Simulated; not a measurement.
# Li_La (−2) in a 64-atom cell of LiLaO2 (P2_1/c), part 2 of 2

Wanted: the geometry of Li_La at charge −2 in LiLaO2 (P2_1/c), and the states that it brings. We take a cell of 64 host atoms with 1 La taken out and 1 Li put in.

Plane-wave PAW DFT, PBEsol; relaxation and single points of a defect supercell at fixed charge in a uniform background.

So far: The structure; Relaxing the atoms, PBEsol.

## 3. Single point on the relaxed structure

Level of this step: plane-wave PAW DFT, PBEsol; single point of a charged defect supercell on the structure relaxed with PBEsol.

The relaxed structure is kept and the sampling changed to a 2×2×2 shifted mesh. This run also reports how far each state near the gap is spread.

The sampling is now a 2×2×2 shifted mesh.

Contents of qm2.point/input.yaml:

```yaml
crystal:
  checkpoint: "../qm2.relax.run"
  host: checkpoint
total_charge: -2
basis:
  ecutwfc: 420
  xc_grid: 2
hamiltonian:
  xc: pbesol
kpoints:
  mp_grid: { grid: [2, 2, 2], shift: [0.5, 0.5, 0.5] }
scf:
  occupations: { method: fermi_dirac, width: 0.01 }
  max_iter: 100
output:
  forces: true
  eigenvalues: true
  charged_corrections:
    epsilon: [4.5, 4.58, 4.51]
    static_epsilon: [[20.94, 0.0, 1.74], [0.0, 19.87, 0.0], [1.74, 0.0, 23.55]]
    defect_position: [0.313469, 0.497877, 0.614032]
  eigenstates: { localisation: true }
  populations: true
  band_densities: [{ bands: [v1, v1] }, { bands: [c1, c1] }]
  write_density: true
  write_potential: true
  volumetric_format: npy
checkpoint:
  read: "../qm2.relax.run"
  write: "../qm2.point.run"
  compress: false
  write_wavefunctions: false
  write_every: 100000
```

The run is started by

```bash
$ dft run input.yaml --threads 4 --pin off --max-ram 7536MiB --backend cpu --events-out ev --progress --plain --runs-dir out
```

Numbers of over 12 decimals in the logs are rounded to 6 here.

Log:

```text
[...]
crystal.checkpoint: the structure is that of <dir>, a `relax` run, at its step 15: its result, under pbesol at a charge of -2 e; 64 atoms read, 0 with a starting moment; crystal.structure_sha256 for this input is
La: projections on atomic orbitals take those of the free atom [Kr 4d10] 4f0 5s2 5p6 5d1 6s2, of charge +0.00 (hamiltonian.pseudopotentials.projection_atoms); the dataset's partial waves leave at most 1.9e-5 of an orbital's norm unspanned inside its sphere
[...]
Crystal: 64 atoms, lattice volume = 819.245 Å³
Basis set: ecut = 420 eV, 16015 PW (Γ), exchange–correlation on 150×128×150 points (8 copies of the dense FFT grid, shifted against one another)
Bands: 269, of which v1, the nominal top of the filled ones, is band 205 counted from 1 (204 counted from 0)
Symmetry: 1 space group operations
[...]
k-points: 4 of 8 (time reversal used)
[...]
SCF iter   6: F=-113894.602319 eV  HF=-113894.602319 eV  |F-HF|=1.66e-9  |Δ(HF+E_count)|=   4.40e-8  Δρ=8.19e-7  dr2=7.35e-9  ethr=2.44e-11  ⟨swp⟩=16.5  Hψ=7828  notcnv=0
SCF 1 converged in 6 iterations: F = -113894.602319 eV  dr2 = 7.35e-9
[...]
SCF converged after 6 iterations
Free energy (F): -113894.602319 eV
[...]
Internal energy: -113894.602319 eV  (E = F + TS)
E sigma→0 (E₀):  -113894.602319 eV
Fermi energy:    10.128184 eV
[...]
--- Forces (eV/Å), atoms counted from 1 ---
  atom   1  Li     0.00796356     0.00717027    -0.00394273
  atom   2  Li    -0.00123467     0.00110896    -0.00569578
  [... 4 atoms left out ...]
  atom   7  Li    -0.00438093    -0.00555652     0.00238735
  [... 9 atoms left out ...]
  atom  17  Li    -0.00432948    -0.00214623     0.00148137
  [... 16 atoms left out ...]
  atom  34  O      0.00652008    -0.01221751    -0.00212869
  [... 5 atoms left out ...]
  atom  40  O      0.00054400    -0.00107300     0.00455456
  atom  41  O      0.00020980     0.01052888    -0.00097280
  [... 4 atoms left out ...]
  atom  46  O      0.00054291     0.00200776     0.00772858
  [... 2 atoms left out ...]
  atom  49  O     -0.00087737    -0.00371002    -0.00492711
  [... 7 atoms left out ...]
  atom  57  O     -0.00456322     0.00481141     0.00142356
  [... 3 atoms left out ...]
  atom  61  O     -0.00671446    -0.00111435    -0.00485458
  [... 3 atoms left out ...]
  max |Σ_I F_I| component: 4.78e-6 eV/Å
--- Charged-cell corrections in eV (Makov–Payne, q = -2.000 e, ε = [4.500, 4.580, 4.510] of the electrons, [[20.940, 0.000, 1.740], [0.000, 19.870, 0.000], [1.740, 0.000, 23.550]] with the ions) ---
[...]
F Makov-Payne    = n/a  (the rows are of the electrons' constant alone; dft place-levels tells what screens the charge)
[...]
--- Band table (eV) ---
[...]
[... further k-points left out ...]
--- Löwdin populations: 64 sites ---
  site symbol       q [e]
     0     Li      2.2666
     1     Li      2.2577
  [... 4 atoms left out ...]
     6     Li      2.2631
  [... 9 atoms left out ...]
    16     Li      2.2447
  [... 16 atoms left out ...]
    33      O      6.7562
  [... 5 atoms left out ...]
    39      O      6.7035
    40      O      6.7001
  [... 4 atoms left out ...]
    45      O      6.7282
  [... 2 atoms left out ...]
    48      O      6.8642
  [... 7 atoms left out ...]
    56      O      6.8791
  [... 3 atoms left out ...]
    60      O      6.8828
  [... 3 atoms left out ...]
  spilling = 0.004870 (of n_electrons = 410.000000)
--- Band densities, each state counted as filled ---
  window                                       electrons  max residual (eV)  cut levels
  bands: [v1, v1]                               2.000000             2.1e-9           0
  bands: [c1, c1]                               2.000000             1.5e-4           0
```

Run time: 65 s. Hardware: 4 threads of Arm Neoverse V2, shared host; peak memory 4.1 GiB.

In the SCF lines HF is the Harris–Foulkes energy and dr2 the Hartree energy of the density residual, in eV; the loop may stop once dr2 is under the threshold and the program's other checks hold. Hψ counts applications of the Hamiltonian.

Under PBEsol at a 2×2×2 shifted mesh the largest force component on this structure is 0.01 eV/Å.

From eigenstates.tsv, first k-point; energies on the run's zero. The participation number counts the atoms that a state is spread over, of 64; bands count from 0.

```tsv
spin	band	energy (eV)	occupation	participation	largest share on	share
both	199	7.868	2.00	29.1	O49	0.07
both	200	7.896	2.00	31.7	O63	0.09
both	201	7.937	2.00	26.6	O46	0.09
both	202	7.970	2.00	22.3	O46	0.10
both	203	8.047	2.00	33.7	O41	0.05
both	204	8.066	2.00	32.0	O61	0.06
both	205	12.178	0.00	37.3	La21	0.06
both	206	12.236	0.00	32.7	La20	0.07
both	207	12.299	0.00	33.8	La23	0.07
both	208	12.359	0.00	34.1	La18	0.07
both	209	12.403	0.00	34.3	La21	0.07
```

Under PBEsol at the first k-point of a 2×2×2 shifted mesh, the highest filled state is spread over 32 of 64 atoms, and the lowest empty one, 4.11 eV above it, is spread over 37 of 64 atoms.

Löwdin populations of the atoms near the centre, and their excess over far atoms of the same element, which can also hold differences between inequivalent host sites (the log counts sites from 0):

```tsv
atom	distance from the centre (Å)	electrons	excess
Li17	0.72	2.245	-0.019
Li7	2.41	2.263	0.000
O49	2.42	6.864	0.159
O61	2.43	6.883	0.178
O34	2.55	6.756	0.051
O57	2.57	6.879	0.174
O46	2.58	6.728	0.023
O41	2.68	6.700	-0.005
```

Smooth density of the highest filled band in the ac plane at fractional y = 0.498, through the centre, with atoms of Li and La and O within 0.45 Å of it.

Ten steps, logarithmic in the rise over the least value, from '_' (0.00 × 1e-2 Å⁻³) to '@' (9.11 × 1e-2 Å⁻³), each cell a mean:
```
__________........______......______________..----::..________
______....::::::..____::====::..__________::==**++--__________
________..::--::____::++%%%%==..________..==##%%**--..________
______..::::::..__..--##%%##--..________..==####++::..________
______....________..--==++--..__________..::==--::..__________
____________________......________________......______________
__..::----::..________________________________........________
..==**##**--..______________________________::==++==::________
--**@@@@**--..__________________......____..==####++::______..
--++##**==::__________________......______..++##**--..______..
::::::::..____________________....________..::--::..________..
______________......__________________________________________
__________..--====::..____________________________________....
..______..==**####==..__________..____..........______..--==--
..____..--**@@@@##--________......____....::..______..**%%##==
______..--**####==..__________________......______..--##%%**--
________..----::______________________..__________..--++==::__
____________________________________________________....______
______________..::::....____________..::::..__________________
____________..==++++--..__________::++**==..__________________
......____..==##%%##==..________::++##**--____..::::::________
....______::++%%%%++::__________::==++--..__..::::--::........
__________..--====::____________......______..::..............
__________........____________________________________________
```
Columns run along a (11.0 Å), rows up along c (11.0 Å). Atoms in or near the plane, at fractional coordinates: Li at (0.50, 0.75), Li at (0.23, 0.55), La at (0.82, 0.12), La at (0.19, 0.88), La at (0.69, 0.39), O at (0.12, 0.66), O at (0.64, 0.17), O at (0.38, 0.85), O at (0.87, 0.33), O at (0.72, 0.85).

Smooth density of the lowest empty band in the ac plane at fractional y = 0.498, through the centre, with atoms of Li and La and O within 0.45 Å of it.

Ten steps, logarithmic in the rise over the least value, from '0' (0.00 × 1e-2 Å⁻³) to '9' (2.02 × 1e-2 Å⁻³), each cell a mean:
```
4566765566532110245666422333223
3456677764322331245543222222222
3445799874245531234323543221111
2456789874244310121124532222211
3455467763112100000123311233322
3343245542100000001233212343322
1222023322111000001234312333101
1243233322111111101334313431233
2353433221100011001234446524565
3222333210000000000112345357776
3112332100111100011122223678876
2233332101221100123455347888765
2333332012221000124577679987642
2334332233210000113578899875333
1233333442101000245689976544553
1232233321232102578888974246420
3221012223443114689867875335433
4200234333443124677535665414555
4102345432332024444213566536776
3002344321111122212432367778875
1001122212223332234543468997543
1111233212344443343356899996311
2234554213455433212568987875322
3456664135554321125677754664332
```
Columns run along a (11.0 Å), rows up along c (11.0 Å). Atoms in or near the plane, at fractional coordinates: Li at (0.50, 0.75), Li at (0.23, 0.55), La at (0.82, 0.12), La at (0.19, 0.88), La at (0.69, 0.39), O at (0.12, 0.66), O at (0.64, 0.17), O at (0.38, 0.85), O at (0.87, 0.33), O at (0.72, 0.85).

Valence density in the ac plane at fractional y = 0.498, through the centre, with atoms of Li and La and O within 0.45 Å of it. It is the smooth field of the valence electrons, not physical close to the nuclei.

Values in e/Å³, 13 rows by 16 columns, each cell a mean:
```
0.0 0.1 0.7 1.2 0.8 0.2 0.6 0.6 0.2 0.0 0.1 0.4 0.9 0.3 0.1 0.0
0.1 0.5 1.6 1.5 1.0 0.9 3.7 1.5 0.2 0.1 0.2 1.7 2.1 0.3 0.1 0.1
0.1 0.5 1.1 0.8 0.2 0.4 0.8 0.3 0.9 0.2 0.2 0.5 0.3 0.1 0.1 0.1
0.1 0.4 0.5 0.1 0.0 0.0 0.0 0.1 0.4 0.1 0.1 0.1 0.2 0.2 0.1 0.2
0.6 2.9 1.2 0.1 0.1 0.0 0.0 0.1 0.1 0.1 0.1 0.9 2.0 0.5 0.1 0.1
0.5 0.9 0.3 0.4 1.3 0.1 0.0 0.1 0.1 0.1 0.2 1.0 1.1 0.2 0.0 0.1
0.1 0.1 0.1 0.2 0.2 0.1 0.0 0.1 0.1 0.1 0.4 0.8 0.5 0.1 0.1 0.1
0.1 0.0 0.2 1.1 1.1 0.2 0.1 0.1 0.1 0.4 1.4 1.6 1.0 0.4 1.4 0.8
0.1 0.1 0.3 1.2 0.6 0.1 0.1 0.1 0.1 0.7 1.5 1.3 0.5 1.1 2.9 0.7
0.1 0.1 0.1 0.1 0.1 0.1 0.1 0.1 0.1 0.3 0.4 0.2 0.1 0.4 0.4 0.1
0.1 0.0 0.1 0.3 0.7 0.3 0.1 0.2 0.2 1.3 1.3 0.3 0.7 1.3 0.9 0.2
0.1 0.0 0.2 1.1 1.7 0.3 0.1 0.1 0.4 1.8 0.9 0.6 1.6 1.5 1.0 0.1
0.0 0.0 0.1 0.5 0.3 0.1 0.1 0.1 0.2 0.2 0.1 0.4 1.1 0.8 0.2 0.1
```
Columns run along a (11.0 Å), rows up along c (11.0 Å). Atoms in or near the plane, at fractional coordinates: Li at (0.50, 0.75), Li at (0.23, 0.55), La at (0.82, 0.12), La at (0.19, 0.88), La at (0.69, 0.39), O at (0.12, 0.66), O at (0.64, 0.17), O at (0.38, 0.85), O at (0.87, 0.33), O at (0.72, 0.85).

From the caveats of place-levels on the PBEsol run of this state at a 2×2×2 shifted mesh, each cut to its opening words:

- charge −2: it parts from the run at its places by a charge that spreads by about 3.5 Å along one vector (1.3 Å or more is wide), by its potential at epsilon [4.5, 4.58, [...]
- charge −2: its displacements don't fall off away from the defect: farther atoms stand 0.075 Å off the host's places

## 4. Outcome

| Quantity | Value |
| --- | --- |
| charge | −2 |
| total moment | none, the run has no spin polarisation |
| energy gained in the first finished relaxation of this state as set up | 2.17 eV, from the randomly displaced start |
| largest displacement from the ideal sites | 0.71 Å |
| neighbours of Li17 | O 2.00, O 2.01, O 2.31, Li 2.70, O 2.74, O 2.85 Å |
| move of Li17 off its site | 0.71 Å |
| highest filled state at the first k-point | spread over 32 of 64 atoms |
| lowest empty state at the first k-point | 4.11 eV above it, spread over 37 of 64 atoms |

What this shows: At charge −2 the cell relaxes by 2.17 eV from its start (a figure that depends in part on that start) in its first finished relaxation; after the last one (PBEsol) atoms stand up to 0.71 Å from the ideal sites; at the first k-point the highest filled state is spread over 32 of 64 atoms and the lowest empty one lies 4.11 eV above it. place-levels (PBEsol) holds charge −2 at 0 μB, and puts (−1/−2) at 0.13 eV above the valence top, with a gap of 3.74 eV. The energy fell by 2.169 eV from the randomly displaced start; against the sites as typed, Li17 ends farthest off, by 0.71 Å, once the mean shift is taken out. Li17 ends 0.72 Å from where it was put, so the defect's name tells the start alone. Against a neutral run at the same places, place-levels reads the difference in charge as wide (3.48 Å where it is widest against the cell, wide from 1.27 Å); the carrier so read can be that of either run. Keep in mind: PBEsol makes the gap too small and tends to spread out bound carriers; spin–orbit coupling, which can matter with heavy atoms, is left out.

[Logs are printed without paths, hosts, clocks, repeated set-up lines and the standing remarks that a program may print on its own settings, such as how far it seeks lower states.]

[Hosts, paths, dates, database ids (printed as entryN), source tags and the programs' standing remarks are cut or masked in the printed files.]

[A defect's name tells the site on which it was built; relaxed atoms can leave that site.]

[For some hosts the program warned that the k-mesh of the response run may be too coarse for force constants and the static dielectric constant; such warnings are not shown here.]
